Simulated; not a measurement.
Entries from a set of simulations; values are calculated unless marked as measured.

### How settings change the result for amorphous carbon (160 atoms)

The cell holds 160 atoms: 160 C. Cell: a = 12.112 Å, b = 12.112 Å, c = 12.112 Å, α = 90.0°, β = 90.0°, γ = 90.0°. 160 atoms (160 C) placed at random at 1.8 g/cm^3, melted at 5500 K for 10 ps at fixed volume with the LCBOP (Los and Fasolino, Phys. Rev. B 68, 024107 (2003)). Quenched from 4800 K to 300 K at 500 K/ps and fixed volume, held 5 ps, then minimised at fixed cell.

| Quantity | Value |
| --- | --- |
| method | Kohn-Sham DFT, PBE, PAW (set soft_2), plane waves (and 5 further levels or steps) |
| program | unnamed code |
| settings of one run | cutoff 420 eV, 1×1×1 k-mesh, Gaussian occupations, smearing width 0.025 eV |
| cost | 10 runs, 39 min in all on 4 threads of Arm Neoverse V1, shared host (the runs of this entry) |
| notes | One k-point samples the zone, so gaps and level spacings can miss the band edges. The program’s warnings: xc potential rough in thin density. Among the changes of functional, dispersion, potentials or spin set against this reference that can be judged, functional PBEsol moves the forces most, by 41 meV/Å r.m.s. (2.9 %). Left aside here: accuracy = ”medium”, magnetization.spin_polarized = true, scf.algorithm = ”direct_min” and starting moments = ”other” (103 meV/Å). At 160 atoms the run with support functions medium takes roughly 3.6 times the time of plane waves (whose run also made extra analyses, so the like-for-like ratio is larger), in 25 SCF cycles against 17. 2 levels are partly filled, by over 2 % (at Γ alone): at this level the cell shows no clear gap. Levels of broken or missing bonds inside a gap of the host would look the same. Sampling is at Γ alone, for a cell whose shortest periodic width is 12 Å, which is coarse for a cell with partly filled levels. |
| free energy per atom | -249.8568 eV/atom |
| pressure | -16.56 GPa |
| r.m.s. force component | 1.385 eV/Å |
| wall time of the 10 DFT runs | 39 min |

Tightening the reference moves its forces by 0.051 % with a cutoff of 600 eV, within the tolerance. No finished run tests a denser k-mesh on its own, so convergence there is open, and in a cell without a clear gap sampling can be the largest error. Of the other numerical variants, support functions medium (0.072 %) and cutoff 350 eV (0.60 %) stay within 1 % of the reference. Accuracy low had no effect here: forces stay within 0.002 meV/Å and the energy within 0.002 meV/atom.

[Hosts, paths, dates, database ids (printed as entryN), source tags and the programs' standing remarks are cut or masked in the printed files.]
